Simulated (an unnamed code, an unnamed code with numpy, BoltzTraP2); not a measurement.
**AlN: polar coupling, polarons and model mobilities**

Aim: how strongly do carriers in AlN couple to the lattice, and what mobility can be expected?

Method: DFT LDA, scalar-relativistic, plane waves, PAW, in the unnamed code.

**What experiment says.**

For AlN, wurtzite (20 um thick crystal grown on sapphire by vapor phase epitaxy, 300 K), “Bond-bending modes and stability of tetrahedral semiconductors under high pressure: a puzzle of AlN” (2003, arxiv:cond-mat/0301045) gives, by Raman, backscattering, 514.5 nm: Raman mode (E2(low), bond-bending E2^1) 249 cm⁻¹; Raman mode (A1(TO)) 610 cm⁻¹; Raman mode (E2(high), E2^2) 657 cm⁻¹; Raman mode (E1(TO)) 669 cm⁻¹.

Most raw output is cut from this account.

The database entry behind the starting cell differs from later determinations by our own check (inner coordinate u about 0.002 short), so it need not match the best structure at ambient conditions.

## Step 1: Set-up

It takes space group P6_3mc (No. 186, hexagonal). Conventional cell: a = 3.113 Å, b = 3.113 Å, c = 4.981 Å, α = 90.00°, β = 90.00°, γ = 120.00°. Nearest to Al lie 4 N at 1.89 Å. N has 4 Al at 1.89 Å nearest. Farther neighbours and most contacts between anions are not listed.

As a file:

```cif
data_structure
_symmetry_space_group_name_H-M 'P 1'
_symmetry_Int_Tables_number 1
_cell_length_a 3.1130
_cell_length_b 3.1130
_cell_length_c 4.9810
_cell_angle_alpha 90.000
_cell_angle_beta 90.000
_cell_angle_gamma 120.000
_cell_volume 41.80
loop_
_atom_site_label
_atom_site_type_symbol
_atom_site_fract_x
_atom_site_fract_y
_atom_site_fract_z
_atom_site_occupancy
Al1 Al 0.33333 0.66667 0.00000 1
Al2 Al 0.66667 0.33333 0.50000 1
N3 N 0.33333 0.66667 0.38000 1
N4 N 0.66667 0.33333 0.88000 1
```

## Step 2: The cell as tabulated

The cell keeps its given size, so that the results do not carry the functional's error in volume. The ions relax in it.

The input, input.yaml:

```yaml
crystal:
  lattice:
    - [3.113, 0.0, 0.0]
    - [-1.5565, 2.695937, 0.0]
    - [0.0, 0.0, 4.981]
  atoms:
    - { symbol: Al, position: [0.333333, 0.666667, 0.0] }
    - { symbol: Al, position: [0.666667, 0.333333, 0.5] }
    - { symbol: "N", position: [0.333333, 0.666667, 0.38] }
    - { symbol: "N", position: [0.666667, 0.333333, 0.88] }
kpoints:
  mp_grid: { grid: [9, 9, 6] }
hamiltonian:
  xc: lda
scf:
  occupations: { method: gaussian, width: 0.02 }
output:
  forces: true
  stress: true
  eigenvalues: true
  populations: true
  write_density: true
  write_potential: true
  elf: true
  volumetric_format: npy
relax:
  adjacent_minimum: "off"
  f_tol: 0.001
  max_steps: 60
```

Run with:

```bash
$ dft run input.yaml --threads 4 --pin off --max-ram 9216MiB --backend cpu --events-out ev --progress --plain --runs-dir out
```

Elapsed: 2.6 s, on 4 threads of Intel Xeon Platinum 8488C (Sapphire Rapids), shared host; peak memory 0.4 GiB; 8.6 s of CPU time.

Step by step:

| step | energy less that of the first step (eV) | largest force component (eV/Å) |
| --- | --- | --- |
| 1 | 0.0000 | 0.1166 |
| 2 | -0.0005 | 0.0864 |
| 3 | -0.0011 | 0.0020 |
| 4 | -0.0011 | 0.0020 |
| 5 | -0.0011 | 0.0000 |

Forces are held to the 12 operations that the run works with; a distortion that breaks them can't arise in this run.

Numbers from this step:

| Item | Value |
| --- | --- |
| free energy | -1779.6998 eV |
| pressure | -4.690 GPa |
| energy per atom | -444.9249 eV |
| volume per atom | 10.45 Å³ |
| VBM k | 0, 0, 0 |
| CBM k | 0, 0, 0 |
| gap on the ground-state mesh | 4.211 eV |
| direct gap on the ground-state mesh | 4.211 eV |

The relaxation ends 0.3 meV an atom lower, with a largest force component of 2.2e-5 eV/Å.

## Step 3: Effective masses

The curvature is taken from levels at small steps around each extremum, in 13 directions and at two step lengths.

The input, input.yaml:

```yaml
crystal:
  lattice:
    - [3.1129999527, 0.0, 0.0]
    - [-1.5564999763, 2.695937041, 0.0]
    - [0.0, 0.0, 4.981]
  atoms:
    - { symbol: Al, position: [0.3333333333, 0.6666666667, -0.0009330494] }
    - { symbol: Al, position: [0.6666666667, 0.3333333333, 0.4990669506] }
    - { symbol: "N", position: [0.3333333333, 0.6666666667, 0.3809330494] }
    - { symbol: "N", position: [0.6666666667, 0.3333333333, 0.8809330494] }
kpoints:
  mp_grid: { grid: [9, 9, 6] }
hamiltonian:
  xc: lda
scf:
  occupations: { method: gaussian, width: 0.01 }
  n_extra_bands: 10
output:
  eigenvalues: true
  eigenstates:
    kpoints:
      - [0.0, 0.0, 0.0]
      - [0.003963595, -0.001981797, 0.0]
      - [0.0, 0.003432574, 0.0]
      - [0.0, 0.0, 0.006342006]
      - [0.002802685, 0.001025854, 0.0]
      - [0.002802685, -0.003828538, 0.0]
      - [0.002802685, -0.001401342, 0.004484476]
      - [0.002802685, -0.001401342, -0.004484476]
      [... 204 more points cut here ...]
checkpoint:
  read: start.run
  write: ck
  compress: false
  write_wavefunctions: false
  write_every: 100000
```

Elapsed: 2.2 s, on 4 threads; peak memory 0.39 GiB.

This step gave:

```yaml
gap: 4.211 eV
least_direct_gap_at_the_extrema: 4.211 eV
```

Principal masses from central differences at 0.008 and 0.03 1/Å; none where several bands meet, where no mass tensor could be fitted or where the gap at the point is too small for a parabola. Band extrema:

| band | point | k1 | k2 | k3 | valleys in the zone | degeneracy | E - E_VBM (eV) | direct gap there (eV) | m1 (m_e) | m2 (m_e) | m3 (m_e) | DOS mass of one valley (m_e) | conductivity mass (m_e) | non-parabolicity (1/eV) |
| --- | --- | --- | --- | --- | --- | --- | --- | --- | --- | --- | --- | --- | --- | --- |
| conduction | Γ | 0 | 0 | 0 | 1 | 1 | 4.211 | 4.211 | 0.299 | 0.31 | 0.31 | 0.306 | 0.306 | - |
| conduction | (0,-0.5,0.34) | 0 | -0.5 | 0.3353 | 6 | 1 | 4.849 | 5.936 | 0.4 | 0.441 | 0.816 | 0.524 | 0.501 | - |
| conduction | K | 0.3333 | 0.3333 | 0 | 2 | 1 | 4.916 | 7.321 | 0.394 | 0.641 | 0.642 | 0.545 | 0.53 | - |
| valence | Γ | 0 | 0 | 0 | 1 | 1 | 0 | 4.211 | 0.233 | 2.44 | 2.44 | 1.12 | 0.588 | - |

The refined gap is 4.211 eV, within a few meV of the value on the ground-state mesh.

## Step 4: Zone-centre phonons and dielectric response

Polar scattering is set by the two dielectric constants and the longitudinal optical modes, which linear response at the zone centre gives.

input.yaml, the sections that differ from step 3:

```yaml
scf:
  occupations: { method: fixed }
output:
  eigenvalues: true
phonons:
  method: dfpt
  dielectric: true
  rigid_motions: translations
# crystal, kpoints, hamiltonian: as in step 3
# checkpoint: removed
```

The job ended after 17 s (4 threads; peak memory 0.64 GiB; 63 s of CPU time).

This step gave:

| Property | Result |
| --- | --- |
| point group | 6mm |

ε∞:

```
4.44 0.00 0.00
0.00 4.44 0.00
0.00 0.00 4.66
```

ε₀ (ions relaxed, fixed cell):

```
8.25 0.00 0.00
0.00 8.25 0.00
0.00 0.00 9.78
```

Born charge (rows field, columns displacement) (e), principal values of the symmetric part by kind of site:

| atom | atoms with these values | low | middle | high | mean |
| --- | --- | --- | --- | --- | --- |
| Al1 | 2 | 2.53 | 2.53 | 2.69 | 2.58 |
| N3 | 2 | -2.69 | -2.53 | -2.53 | -2.58 |

In full for N3:

```
-2.53  0.00  0.00
 0.00 -2.53  0.00
 0.00  0.00 -2.69
```

Transverse modes. Lines of the infrared spectrum (strongest = 100):

| position (cm⁻¹) | label | IR intensity ((D/A)^2/amu), degenerate modes summed, relative |
| --- | --- | --- |
| 240 | E2 | 0.0 |
| 541 | B1 | 0.0 |
| 600 | A1 | 56 |
| 641 | E2 | 0.0 |
| 655 | E1 | 100 |
| 711 | B1 | 0.0 |

No LO-TO term; unit eigenvectors of the mass-weighted matrix. The modes at Γ (shares of kinetic energy by element, %):

| mode | frequency (cm⁻¹) | symmetry | Al % | N % |
| --- | --- | --- | --- | --- |
| 1 | 0.0 | - | 66 | 34 |
| 2 | 0.0 | - | 66 | 34 |
| 3 | 0.0 | - | 66 | 34 |
| 4 | 240.1 | E2 | 71 | 29 |
| 5 | 240.1 | E2 | 71 | 29 |
| 6 | 540.9 | B1 | 100 | 0 |
| 7 | 600.4 | A1 | 34 | 66 |
| 8 | 641.1 | E2 | 29 | 71 |
| 9 | 641.1 | E2 | 29 | 71 |
| 10 | 654.9 | E1 | 34 | 66 |
| 11 | 654.9 | E1 | 34 | 66 |
| 12 | 711.4 | B1 | 0 | 100 |

Displacements in mode 4 (240.1 cm⁻¹), the largest set to 1:
```
Al1  0.00  1.00  0.00
Al2  0.00 -1.00  0.00
N3   0.00 -0.88  0.00
N4   0.00  0.88  0.00
```

Displacements in mode 12 (711.4 cm⁻¹), the largest set to 1:
```
Al1  0.00  0.00 -0.02
Al2  0.00  0.00  0.02
N3   0.00  0.00 -1.00
N4   0.00  0.00  1.00
```

The ions raise the dielectric constant from 4.51 to 8.76, as means over the axes. At Γ itself the modes leave out the LO-TO term; with it the longitudinal polar modes lie above their transverse partners.

## Step 5: Polaron and mobility models

The masses and dielectric data now enter closed formulas: Feynman's polaron for polar coupling.

This step: DFT LDA, scalar-relativistic, plane waves, PAW (unnamed code with numpy post-processing).

This step gave:

| Quantity | Value |
| --- | --- |
| electron hydrogenic level | 54.3 meV, effective-mass donor or acceptor, conductivity mass and static constant |
| electron bohr radius | 15.1 Å |
| hole hydrogenic level | 104 meV, effective-mass donor or acceptor, conductivity mass and static constant |
| hole bohr radius | 7.89 Å |
| Fröhlich estimate of the gap shift | -211.6 meV, zero-point, weak-coupling estimate |
| Wannier exciton binding | 135, 35.7 meV, with eps_inf and with eps_static |

Isotropic Froehlich model, one effective LO mode; binding, v, w, mass and radius near 0 K, while the mobility takes v and w at 300 K. Polarons, by row:

| carrier | Froehlich alpha | alpha hw (meV) | Feynman binding energy (meV) | v | w | model mass v²/w² (band masses) | radius (Å) | Hellwarth mobility at 300 K (cm²/Vs) |
| --- | --- | --- | --- | --- | --- | --- | --- | --- |
| electron | 0.662 | 72.6 | 73.6 | 3.02 | 2.86 | 1.11 | 33.4 | 477 |
| hole | 1.26 | 139 | 142 | 3.09 | 2.78 | 1.24 | 12.5 | 114 |

Polar modes alone. Electron mobility, Hellwarth polaron against temperature:

| temperature (K) | electron mobility, Hellwarth polaron (cm²/Vs) |
| --- | --- |
| 100 | 8.7e5 |
| 150 | 18100 |
| 200 | 2820 |
| 300 | 477 |
| 400 | 206 |
| 500 | 126 |
| 700 | 73.1 |

Polar modes alone. Hole mobility, Hellwarth polaron against temperature:

| temperature (K) | hole mobility, Hellwarth polaron (cm²/Vs) |
| --- | --- |
| 100 | 2.1e5 |
| 150 | 4360 |
| 200 | 677 |
| 300 | 114 |
| 400 | 49.2 |
| 500 | 30.2 |
| 700 | 17.6 |

Formulas: α = (e²/4πε₀ħ)(1/ε∞ − 1/ε₀)√(m/2ħω) with the density-of-states mass of one valley; Feynman's variational v and w at temperature (Ōsaka), with Hellwarth's mobility on the conductivity mass; acoustic rate ∝ D² kT g(E)/C; Brooks–Herring impurities; elastic rates added at each energy, and the polar term solved with its in-scattering on Rode's ladder of energies E ± ħω; hydrogenic level 13.6 eV · m/ε₀² on the conductivity mass.

The models took:

| Quantity | Value |
| --- | --- |
| masses from | DFT LDA, scalar-relativistic, plane waves, PAW  |
| coupling from | DFT LDA, scalar-relativistic, plane waves, PAW  |
| ε∞ | 4.513  |
| ε static | 8.759  |
| LO energy | 109.7 meV, effective (Hellwarth-Biaggio B) |
| electron DOS mass | 0.306 m_e, one valley and band |
| electron conductivity mass | 0.306 m_e |
| electron valleys or bands | 1  |
| hole DOS mass | 1.12 m_e, one valley and band |
| hole conductivity mass | 0.588 m_e |
| hole valleys or bands | 1  |

## Step 6: Summary of results

```yaml
electron_polaron: α = 0.662, binding 73.6 meV, Hellwarth mobility (polar modes) 477 cm²/Vs at 300 K
hole_polaron: α = 1.26, binding 142 meV, Hellwarth mobility (polar modes) 114 cm²/Vs at 300 K
electron_hydrogenic_level: 54.3 meV, effective-mass donor or acceptor, conductivity mass and static constant
electron_bohr_radius: 15.1 Å
hole_hydrogenic_level: 104 meV, effective-mass donor or acceptor, conductivity mass and static constant
hole_bohr_radius: 7.89 Å
froehlich_estimate_of_the_gap_shift: -211.6 meV, zero-point, weak-coupling estimate
wannier_exciton_binding: 135, 35.7 meV, with eps_inf and with eps_static
```

**Reading.** The electron couples weakly to the polar modes (α under 1), and a band picture holds. The hole couples with intermediate strength, and forms a large polaron of raised mass. No relaxation-time mobility is given for the electron: no elastic constants were obtained for the acoustic part. No relaxation-time mobility is given for the hole: no elastic constants were obtained for the acoustic part. The continuum model cannot tell whether a carrier traps itself on a few atoms, as holes do in many halides and oxides. The masses differ strongly by direction, which one averaged mobility hides. These are closed-form models on parabolic, isotropic bands, good for trends. They leave out intervalley, optical deformation and piezoelectric scattering, so where polar coupling is weak the mobilities can be several times too high, for holes up to ten times. Semilocal functionals usually give gaps that are too small, and light masses that are too light along with them. The cell is held at the given size, where this functional leaves a pressure of -4.7 GPa; gaps, masses and elastic constants belong to that cell. Heavy hole masses rest on level differences of a few meV, which the changing plane-wave count disturbs at this cutoff; they can be off by a quarter.

Calculation against experiment:

| quantity | measured | LDA |
| --- | --- | --- |
| Raman mode, E2(low), bond-bending E2^1 (cm⁻¹) | 249 | 240 (-3.6 %) |
| Raman mode, A1(TO) (cm⁻¹) | 610 | 600 (-1.6 %) |
| Raman mode, E2(high), E2^2 (cm⁻¹) | 657 | 641 (-2.4 %) |
| Raman mode, E1(TO) (cm⁻¹) | 669 | 655 (-2.1 %) |

Measured values from arxiv:cond-mat/0301045 (2003).

How well it matches: Measured modes were matched to the nearest mode of that symmetry; at LDA, 4 of them have a partner, and the computed frequencies miss them by 2.4 % on average (mean signed -2.4 %), which is good agreement. The grades are ours: good and fair within 3 and 7 % for the Raman mode. Zero-point motion and thermal motion (measured at up to 300 K) are not in the computed Raman mode.

[Launcher and loader lines and one remark on files are left out of these logs.]

[Logs are printed without paths, hosts, clocks, repeated set-up lines and the standing remarks that a program may print on its own settings, such as how far it seeks lower states.]

[Hosts, paths, dates, database ids (printed as entryN), source tags and the programs' standing remarks are cut or masked in the printed files.]
